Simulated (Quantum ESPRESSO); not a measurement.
# Li2O (Fm-3m): phonons by level of theory

Aim: how far do the phonons of Li2O (Fm-3m) hang on the functional and the potentials?

Method: DFT LDA, scalar-relativistic, plane waves, PseudoDojo norm-conserving pseudopotentials, in Quantum ESPRESSO 7.5.

**Measured values to reproduce.**

“Metastable Cation-Disordered Niobium Tungsten Oxides as Li-ion Battery Anode Materials” (2023, arxiv:2306.08735) reports for Li2O, antifluorite, by Raman spectroscopy (reference compound, spectrum in the supplementary information): Raman mode (T2g) about 520 cm⁻¹ [reference compound quoted in passing for comparison; spectrum shown only in the …].

Most raw output is cut from this account.

### Step 1. The structure

The structure is cubic, space group Fm-3m (No. 225). Conventional cell: a = 4.610 Å, b = 4.610 Å, c = 4.610 Å, α = 90.00°, β = 90.00°, γ = 90.00°. Nearest to Li lie 4 O at 2.00 Å. O has 8 Li at 2.00 Å nearest. Farther neighbours and most contacts between anions are not listed.

### Step 2. A probe with smearing

A cheap run with smearing and empty bands tells whether the crystal has a gap, which decides between fixed occupations and smearing later on.

File probe.in:

```
 &control
    calculation='scf',
    prefix='x',
    outdir='./tmp',
    pseudo_dir='./pseudo',
    tprnfor=.true.,
    tstress=.true.,
    verbosity='high',
 /
 &system
    ibrav=2,
    celldm(1)=8.71163743,
    nat=3,
    ntyp=2,
    ecutwfc=84.0,
    occupations='smearing',
    smearing='gaussian',
    degauss=0.01,
 /
 &electrons
    conv_thr=1.0d-07,
    mixing_beta=0.7,
    electron_maxstep=100,
 /
ATOMIC_SPECIES
 Li      6.9400  Li.upf
 O      15.9990  O.upf
ATOMIC_POSITIONS crystal
 Li     0.750000000   0.750000000   0.750000000
 Li     0.250000000   0.250000000   0.250000000
 O      0.000000000   0.000000000   0.000000000
K_POINTS automatic
 6 6 6 0 0 0
```

Started as:

```bash
OMP_NUM_THREADS=1 mpirun -n 4 pw.x -nk 4 -in probe.in > probe.out
```

Wall time 1.6 s (4 MPI ranks of Arm Neoverse V2, shared host).

Numbers from this step:

```yaml
volume_per_atom: 8.164 Å³
pressure: -6.388 GPa
gap_on_the_k_mesh: 4.840 eV
```

A gap of 4.8 eV opens on this mesh, so the crystal is taken as an insulator; the start stands at -6.4 GPa.

### Step 3. Relaxation

The relaxation runs at a cutoff a fifth above that of the response, since stress converges more slowly with the basis than frequencies do. Forces and stress are brought to rest with tight thresholds.

File relax.in:

```
 &control
    calculation='vc-relax',
    prefix='x',
    outdir='./tmp',
    pseudo_dir='./pseudo',
    tprnfor=.true.,
    tstress=.true.,
    forc_conv_thr=2.0d-05,
    etot_conv_thr=1.0d-07,
    nstep=40,
 /
 &system
    ibrav=2,
    celldm(1)=8.71163743,
    nat=3,
    ntyp=2,
    ecutwfc=101,
    occupations='fixed',
    nbnd=8,
 /
 &electrons
    conv_thr=1.0d-11,
    mixing_beta=0.7,
    electron_maxstep=100,
 /
 &ions
 /
 &cell
    press_conv_thr=0.2,
 /
ATOMIC_SPECIES
 Li      6.9400  Li.upf
 O      15.9990  O.upf
ATOMIC_POSITIONS crystal
 Li     0.750000000   0.750000000   0.750000000
 Li     0.250000000   0.250000000   0.250000000
 O      0.000000000   0.000000000   0.000000000
K_POINTS automatic
 8 8 8 0 0 0
```

Started as:

```bash
OMP_NUM_THREADS=1 mpirun -n 4 pw.x -nk 4 -in relax.in > relax.out
```

The job ended after 13 s (4 MPI ranks).

Step by step:

```tsv
step	energy less that of the first step (eV)	largest force (eV/Å)	pressure (GPa)	volume (Å³)
1	0.0000	0.0000	-6.33	24.49
2	-0.0253	0.0000	-3.95	23.71
3	-0.0389	0.0000	0.33	22.57
4	-0.0389	0.0000	-0.02	22.65
5	-0.0389	0.0000	0.00	22.65
6	-0.0389	0.0000	0.00	22.65
```

```tsv
conventional cell, symmetrised	before	after	change
a (Å)	4.610	4.491	-2.6 %
b (Å)	4.610	4.491	-2.6 %
c (Å)	4.610	4.491	-2.6 %
volume (Å³/atom)	8.16	7.55	-7.5 %
```

Final coordinates:

```cif
data_structure
_symmetry_space_group_name_H-M 'P 1'
_symmetry_Int_Tables_number 1
_cell_length_a 3.1757
_cell_length_b 3.1757
_cell_length_c 3.1757
_cell_angle_alpha 60.000
_cell_angle_beta 60.000
_cell_angle_gamma 60.000
_cell_volume 22.65
loop_
_atom_site_label
_atom_site_type_symbol
_atom_site_fract_x
_atom_site_fract_y
_atom_site_fract_z
_atom_site_occupancy
Li1 Li 0.75000 0.75000 0.75000 1
Li2 Li 0.25000 0.25000 0.25000 1
O3 O 0.00000 0.00000 0.00000 1
```

The last row of the table of steps is pw.x's closing run on a basis chosen anew for the final cell, so its energy can jump.

This step gave:

```
volume per atom   : 7.549 Å³
pressure          : -0.001 GPa
gap on the k-mesh : 4.984 eV
```

The volume changes by -7.5 % from the cell with which this run began.

### Step 4. Ground state

Perturbation theory inherits every error of the wavefunctions, so the threshold is set near the limit of the arithmetic. With a gap, occupations are fixed, which also allows the response to an electric field.

File scf.in:

```
 &control
    calculation='scf',
    prefix='x',
    outdir='./tmp',
    pseudo_dir='./pseudo',
    tprnfor=.true.,
    tstress=.true.,
 /
 &system
    ibrav=2,
    celldm(1)=8.48694095,
    nat=3,
    ntyp=2,
    ecutwfc=84.0,
    occupations='fixed',
    nbnd=8,
 /
 &electrons
    conv_thr=1.0d-12,
    mixing_beta=0.7,
    electron_maxstep=100,
 /
ATOMIC_SPECIES
 Li      6.9400  Li.upf
 O      15.9990  O.upf
ATOMIC_POSITIONS crystal
 Li     0.750000000   0.750000000   0.750000000
 Li     0.250000000   0.250000000   0.250000000
 O      0.000000000   0.000000000   0.000000000
K_POINTS automatic
 8 8 8 0 0 0
```

Started as:

```bash
OMP_NUM_THREADS=1 mpirun -n 4 pw.x -nk 4 -in scf.in > scf.out
```

It took 2.8 s on 4 MPI ranks.

Numbers from this step:

- pressure: -0.032 GPa

The cell stands at -0.032 GPa, close enough for phonons.

### Step 5. Linear response at Γ

At q = 0 one unit cell holds all displacements; symmetry groups them into irreducible representations that are solved one by one. The response to a field gives ε∞ and the Born charges, which polar modes need.

File ph.in:

```
phonons
 &inputph
    prefix='x',
    outdir='./tmp',
    fildyn='g.dyn',
    tr2_ph=1.0d-18,
    epsil=.true.,
 /
0.000000000000 0.000000000000 0.000000000000
```

Started as:

```bash
OMP_NUM_THREADS=1 mpirun -n 4 ph.x -nk 4 -in ph.in > ph.out
```

Elapsed: 38 s, on 4 MPI ranks; 2.5 min of CPU time.

Numbers from this step:

```yaml
miss_of_the_charge_sum_rule: 3.60e-4 e
largest_acoustic_frequency_at_the_zone_centre_before_the_sum_rule: 0.41 cm⁻¹
highest_optical_zone_centre_mode_no_lo_to_term: 562.8 cm⁻¹
lowest_optical_zone_centre_mode: 481.0 cm⁻¹
mean_high_frequency_dielectric_constant: 2.897
largest_born_charge_in_size_third_of_the_trace: 1.778 e
```

Born charge (rows field, columns displacement), before the sum rule (e), principal values of the symmetric part by kind of site:

```tsv
atom	atoms with these values	low	middle	high	mean
Li1	2	0.89	0.89	0.89	0.89
O3	1	-1.78	-1.78	-1.78	-1.78
```

In full for Li1:

```
0.89 0.00 0.00
0.00 0.89 0.00
0.00 0.00 0.89
```

High-frequency dielectric tensor:

```
2.90 0.00 0.00
0.00 2.90 0.00
0.00 0.00 2.90
```

The acoustic modes at Γ come out as far as 0.4 cm⁻¹ from zero, where they should vanish, a small numerical error; the Born charges miss their sum rule by 3.6e-4 e, which is good.

### Step 6. Modes with the sum rule

A rigid shift of the crystal must cost nothing, but grids and finite bases break this; the acoustic sum rule is imposed before the matrix is diagonalised again. With Born charges the intensities follow, and the static dielectric tensor.

File dynmat.in:

```
 &input
    fildyn='g.dyn',
    asr='simple',
    fileig='dynmat.eig',
    lperm=.true.,
 /
```

Started as:

```bash
dynmat.x -in dynmat.in > dynmat.out
```

It took 0.45 s on 1 thread.

This step gave:

```
mean static dielectric constant : 6.890
```

Unit eigenvectors of the mass-weighted matrix after the sum rule; no LO-TO term. Modes at Γ, with each element's share of the kinetic energy:

```tsv
mode	frequency (cm⁻¹)	symmetry	Li %	O %
1	0.0	acoustic	46	54
2	0.0	acoustic	46	54
3	0.0	acoustic	46	54
4	481.0	T1u	54	46
5	481.0	T1u	54	46
6	481.0	T1u	54	46
7	562.8	T2g	100	0
8	562.8	T2g	100	0
9	562.8	T2g	100	0
```

Displacements in mode 6 (481.0 cm⁻¹), the largest set to 1:
```
Li1  0.15 -1.00  0.00
Li2  0.15 -1.00  0.00
O3  -0.13  0.87  0.00
```

Displacements in mode 8 (562.8 cm⁻¹), the largest set to 1:
```
Li1 -0.48 -0.37  1.00
Li2  0.48  0.37 -1.00
O3   0.00  0.00  0.00
```

Degenerate modes summed, no LO-TO term. Lines of the infrared spectrum (strongest = 100):

```tsv
position (cm⁻¹)	lines merged	label	IR intensity, relative
481	3	T1u	100
563	3	T2g	0.0
```

Static dielectric tensor (ions relaxed, fixed cell):

```
6.89 0.00 0.00
0.00 6.89 0.00
0.00 0.00 6.89
```

The rule moves no optical mode by more than 0.1 cm⁻¹.

### Step 7. Modes along a direction of q (1 0 0)

A longitudinal polar mode sets up a macroscopic field that stiffens it; the term hangs on the direction from which q goes to zero.

File dynmat.in:

```
 &input
    fildyn='g.dyn',
    asr='simple',
    fileig='dynmat.eig',
    q(1)=1.0,
    q(2)=0.0,
    q(3)=0.0,
 /
```

Started as:

```bash
dynmat.x -in dynmat.in > dynmat.out
```

Run time: 0.45 s. Hardware: 1 thread.

Numbers from this step:

```
highest mode moved by the LO-TO term : 741.9 cm⁻¹
```

Zone-centre frequencies as printed; negative means imaginary. Modes:

```tsv
mode	frequency (cm⁻¹)
1	0
2	0
3	0
4	481
5	481
6	562.8
7	562.8
8	562.8
9	741.9
```

The field moves one mode, from 481 to 742 cm⁻¹; the others stay.

### Step 8. Relaxing the cell and atoms, PBE, PseudoDojo NC

Each level has its own equilibrium cell, and frequencies belong to that cell.

The potential files change with the level, under the same file names as before.

This step: DFT PBE, scalar-relativistic, plane waves, PseudoDojo norm-conserving pseudopotentials (Quantum ESPRESSO 7.5).

Changes to relax.in since step 3:

```diff
@@ -13,3 +13,3 @@
     ibrav=2,
-    celldm(1)=8.71163743,
+    celldm(1)=8.48694095,
     nat=3,
```

Started as:

```bash
OMP_NUM_THREADS=1 mpirun -n 4 pw.x -nk 4 -in relax.in > relax.out
```

Wall time 14 s (4 MPI ranks); 57 s of CPU time.

Step by step:

```tsv
step	energy less that of the first step (eV)	largest force (eV/Å)	pressure (GPa)	volume (Å³)
1	0.0000	0.0000	8.17	22.65
2	-0.0357	0.0000	3.93	23.60
3	-0.0484	0.0000	0.42	24.56
4	-0.0485	0.0000	0.03	24.68
5	-0.0485	0.0000	0.00	24.69
6	-0.0486	0.0000	0.00	24.69
```

```tsv
conventional cell, symmetrised	before	after	change
a (Å)	4.491	4.622	+2.9 %
b (Å)	4.491	4.622	+2.9 %
c (Å)	4.491	4.622	+2.9 %
volume (Å³/atom)	7.55	8.23	+9.0 %
```

The relaxed structure:

```xyz
3
Lattice="-2.3112 0.0000 2.3112 0.0000 2.3112 2.3112 -2.3112 2.3112 0.0000" Properties=species:S:1:pos:R:3 pbc="T T T"
Li   -3.4668    3.4668    3.4668
Li   -1.1556    1.1556    1.1556
O     0.0000    0.0000    0.0000
```

Numbers from this step:

```
volume per atom   : 8.230 Å³
pressure          : 0.002 GPa
gap on the k-mesh : 5.002 eV
```

The volume changes by +9.0 % from the cell with which this run began.

### Step 9. Self-consistent run for the response, PBE, PseudoDojo NC

Changes to scf.in since step 4:

```diff
@@ -10,3 +10,3 @@
     ibrav=2,
-    celldm(1)=8.48694095,
+    celldm(1)=8.73505319,
     nat=3,
```

Started as:

```bash
OMP_NUM_THREADS=1 mpirun -n 4 pw.x -nk 4 -in scf.in > scf.out
```

It took 3.6 s on 4 MPI ranks.

Read from the output:

* pressure: -0.02800 GPa

### Step 10. Zone-centre response, PBE, PseudoDojo NC

It starts from a fresh copy of the ground state of step 9.

ph.in is that of step 5.

Started as:

```bash
OMP_NUM_THREADS=1 mpirun -n 4 ph.x -nk 4 -in ph.in > ph.out
```

Elapsed: 53 s, on 4 MPI ranks; 3.6 min of CPU time.

Numbers from this step:

```
miss of the charge sum rule                                       : 1.40e-4 e
largest acoustic frequency at the zone centre before the sum rule : 4.5 cm⁻¹
highest optical zone-centre mode (no LO-TO term)                  : 521.7 cm⁻¹
lowest optical zone-centre mode                                   : 425.8 cm⁻¹
mean high-frequency dielectric constant                           : 2.903
largest Born charge in size (third of the trace)                  : 1.812 e
```

Born charge (rows field, columns displacement), before the sum rule (e), principal values of the symmetric part by kind of site:

```tsv
atom	atoms with these values	low	middle	high	mean
Li1	2	0.91	0.91	0.91	0.91
O3	1	-1.81	-1.81	-1.81	-1.81
```

In full for O3:

```
-1.81  0.00  0.00
 0.00 -1.81  0.00
 0.00  0.00 -1.81
```

The acoustic modes at Γ come out as far as 4.5 cm⁻¹ from zero, where they should vanish, a small numerical error; the Born charges miss their sum rule by 1.4e-4 e, which is good.

### Step 11. Modes with the sum rule, PBE, PseudoDojo NC

File dynmat.in:

```
 &input
    fildyn='g.dyn',
    asr='simple',
    fileig='dynmat.eig',
    lperm=.true.,
 /
```

Started as:

```bash
dynmat.x -in dynmat.in > dynmat.out
```

Elapsed: 0.45 s, on 1 thread.

This step gave:

```
highest optical zone-centre mode (no LO-TO term) : 521.8 cm⁻¹
mean static dielectric constant                  : 7.76
```

Unit eigenvectors of the mass-weighted matrix after the sum rule; no LO-TO term. Modes at Γ, with each element's share of the kinetic energy:

```tsv
mode	frequency (cm⁻¹)	symmetry	Li %	O %
1	0.0	acoustic	46	54
2	0.0	acoustic	46	54
3	0.0	acoustic	46	54
4	425.8	T1u	54	46
5	425.8	T1u	54	46
6	425.8	T1u	54	46
7	521.8	T2g	100	0
8	521.8	T2g	100	0
9	521.8	T2g	100	0
```

Displacements in mode 4 (425.8 cm⁻¹), the largest set to 1:
```
Li1  0.00 -1.00  0.00
Li2  0.00 -1.00  0.00
O3   0.00  0.87  0.00
```

Displacements in mode 9 (521.8 cm⁻¹), the largest set to 1:
```
Li1 -0.49  1.00  0.12
Li2  0.49 -1.00 -0.12
O3   0.00  0.00  0.00
```

With PBE and PseudoDojo NC the highest optical mode lies at 522 cm⁻¹, -7.3 % from the first level, in a cell 9.0 % larger.

### Step 12. Check by a frozen phonon, PBE, PseudoDojo NC

The atoms are moved along one mode, by 0.015 Å at most in any Cartesian component, and the restoring forces give its frequency without the response code: a check of the response kernel of this functional.

File frozen.in:

```
 &control
    calculation='scf',
    prefix='x',
    outdir='./tmp',
    pseudo_dir='./pseudo',
    tprnfor=.true.,
 /
 &system
    ibrav=2,
    celldm(1)=8.73505319,
    nat=3,
    ntyp=2,
    ecutwfc=84.0,
    occupations='fixed',
    nbnd=8,
 /
 &electrons
    conv_thr=1.0d-11,
    mixing_beta=0.7,
    electron_maxstep=100,
 /
ATOMIC_SPECIES
 Li      6.9400  Li.upf
 O      15.9990  O.upf
ATOMIC_POSITIONS crystal
 Li     0.748717780   0.752047035   0.754443113
 Li     0.251282220   0.247952965   0.245556887
 O      0.000000000   0.000000000   0.000000000
K_POINTS automatic
 8 8 8 0 0 0
```

Started as:

```bash
OMP_NUM_THREADS=1 mpirun -n 4 pw.x -nk 4 -in frozen.in > frozen.out
```

Run time: 19 s. Hardware: 4 MPI ranks; 77 s of CPU time.

This step gave:

```yaml
gap_on_the_k_mesh: 4.972 eV
frequency_from_the_forces: 522.7 cm⁻¹
frequency_from_linear_response: 521.8 cm⁻¹
```

The forces give 522.7 cm⁻¹ against 521.8 cm⁻¹ from linear response after the sum rule.

### Step 13. A frozen mode, PBE, PseudoDojo NC

Changes to frozen.in since step 12:

```diff
@@ -25,5 +25,5 @@
 ATOMIC_POSITIONS crystal
- Li     0.748717780   0.752047035   0.754443113
- Li     0.251282220   0.247952965   0.245556887
- O      0.000000000   0.000000000   0.000000000
+ Li     0.753245074   0.746754926   0.746754926
+ Li     0.253245074   0.246754926   0.246754926
+ O     -0.002815536   0.002815536   0.002815536
 K_POINTS automatic
```

Wall time 5.2 s (4 MPI ranks).

Numbers from this step:

```
gap on the k-mesh              : 5.000 eV
frequency from the forces      : 425.8 cm⁻¹
frequency from linear response : 425.8 cm⁻¹
```

The forces give 425.8 cm⁻¹ against 425.8 cm⁻¹ from linear response after the sum rule.

### Step 14. Relaxing the cell and atoms, PBE+D3(BJ), GBRV ultrasoft

The potential files change with the level, under the same file names as before.

This step: DFT PBE+D3(BJ), scalar-relativistic, plane waves, GBRV ultrasoft pseudopotentials (Quantum ESPRESSO 7.5).

Changes to relax.in since step 8:

```diff
@@ -16,5 +16,9 @@
     ntyp=2,
-    ecutwfc=101,
+    ecutwfc=54,
+    ecutrho=324.0,
     occupations='fixed',
     nbnd=8,
+    vdw_corr='grimme-d3',
+    dftd3_version=4,
+    dftd3_threebody=.false.,
  /
```

Started as:

```bash
OMP_NUM_THREADS=1 mpirun -n 4 pw.x -nk 4 -in relax.in > relax.out
```

It took 7.8 s on 4 MPI ranks; 31 s of CPU time.

The steps of the relaxation:

```tsv
step	energy less that of the first step (eV)	largest force (eV/Å)	pressure (GPa)	volume (Å³)
1	0.0000	0.0000	1.96	22.65
2	-0.0021	0.0000	1.00	22.87
3	-0.0029	0.0000	0.03	23.11
4	-0.0029	0.0000	0.00	23.12
5	-0.0033	0.0000	0.01	23.12
```

```tsv
conventional cell, symmetrised	before	after	change
a (Å)	4.491	4.522	+0.7 %
b (Å)	4.491	4.522	+0.7 %
c (Å)	4.491	4.522	+0.7 %
volume (Å³/atom)	7.55	7.71	+2.1 %
```

Final coordinates:

```
CELL_PARAMETERS angstrom
-2.26112 0.00000 2.26112
0.00000 2.26112 2.26112
-2.26112 2.26112 0.00000
ATOMIC_POSITIONS crystal
Li 0.75000 0.75000 0.75000
Li 0.25000 0.25000 0.25000
O 0.00000 0.00000 0.00000
```

Numbers from this step:

```yaml
volume_per_atom: 7.707 Å³
pressure: 0.009 GPa
gap_on_the_k_mesh: 5.126 eV
```

The volume changes by +2.1 % from the cell with which this run began.

### Step 15. Self-consistent run for the response, PBE+D3(BJ), GBRV ultrasoft

Changes to scf.in since step 9:

```diff
@@ -10,8 +10,12 @@
     ibrav=2,
-    celldm(1)=8.73505319,
+    celldm(1)=8.54580344,
     nat=3,
     ntyp=2,
-    ecutwfc=84.0,
+    ecutwfc=45.0,
+    ecutrho=270.0,
     occupations='fixed',
     nbnd=8,
+    vdw_corr='grimme-d3',
+    dftd3_version=4,
+    dftd3_threebody=.false.,
  /
```

Started as:

```bash
OMP_NUM_THREADS=1 mpirun -n 4 pw.x -nk 4 -in scf.in > scf.out
```

It took 2.1 s on 4 MPI ranks.

Read from the output:

```yaml
pressure: 0.09700 GPa
```

### Step 16. Hessian of the dispersion term, PBE+D3(BJ), GBRV ultrasoft

The dispersion term is no part of the electronic response, so its second derivatives are made apart and read by ph.x.

File d3hess.in:

```
 &input
    prefix='x',
    outdir='./tmp',
    step=0.001,
 /
```

Started as:

```bash
d3hess.x -in d3hess.in > d3hess.out
```

Run time: 3 s. Hardware: 1 thread.

(Continued in part 2 of 2.)

[Host names and launcher messages were left out of these logs when they were recorded.]

[Logs are printed without paths, hosts, clocks, repeated set-up lines and the standing remarks that a program may print on its own settings, such as how far it seeks lower states.]

[Hosts, paths, dates, database ids (printed as entryN), source tags and the programs' standing remarks are cut or masked in the printed files.]
